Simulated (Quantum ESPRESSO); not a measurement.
Records of electronic-structure calculations.

## How SO2 (Aea2) screens a charge (Quantum ESPRESSO)

It takes space group Aea2 (No. 41, orthorhombic). The conventional cell has a = 6.019 Å, b = 5.878 Å, c = 6.230 Å, α = 90.00°, β = 90.00°, γ = 90.00°. Nearest to S lie 2 O at 1.45 Å. Nearest to O lie 1 S at 1.45 Å. Farther neighbours and most contacts between anions are not listed.

```xyz
6
Lattice="6.0194 0.0000 0.0000 0.0000 2.9389 3.1149 0.0000 -2.9389 3.1149" Properties=species:S:1:pos:R:3 pbc="T T T"
S     3.0097    0.0000    3.0978
S     0.0000    0.0000    6.2127
O     2.1603    0.8999    3.8586
O     3.8591   -0.8999    3.8586
O     5.1699    2.0390    3.8586
O     0.8494   -2.0390    3.8586
```

| Property | Result |
| --- | --- |
| method | Quantum ESPRESSO plane-wave DFT, PBEsol, GBRV 1.5 PBEsol potentials; DFPT dielectric tensors, Born charges and zone-centre modes of the host (and 1 further level or step) |
| program | Quantum ESPRESSO 7.5 |
| settings of one run | pp set GBRV 1.5 PBEsol, k points 4x6x6 Gamma-centred, cutoff 544.228 eV, 22 bands, potential files S: s_pbesol_v1.4.uspp.F.UPF, O: o_pbesol_v1.2.uspp.F.UPF, valence S: 6.0, O: 6.0 e, potential kinds S: us, O: us, cell from relaxed with Quantum ESPRESSO at this level in an earlier run |
| cost | 2 runs, 19 min in all on 4 MPI ranks of Arm Neoverse V2, shared host (the runs of this entry) |
| electronic dielectric constant, mean | 2.42 |
| static dielectric constant, mean | 7.11 |
| lowest optical mode | 49 cm⁻¹ |
| highest optical mode without the long-range field | 1288 cm⁻¹ |

The electrons alone screen by 2.42 on average and the ions raise this to 7.11, so the ions give 66 % of the static constant. The static tensor is anisotropic, from 2.54 to 9.83.

[Logs are printed without paths, hosts, clocks, repeated set-up lines and the standing remarks that a program may print on its own settings, such as how far it seeks lower states.]

[Hosts, paths, dates, database ids (printed as entryN), source tags and the programs' standing remarks are cut or masked in the printed files.]
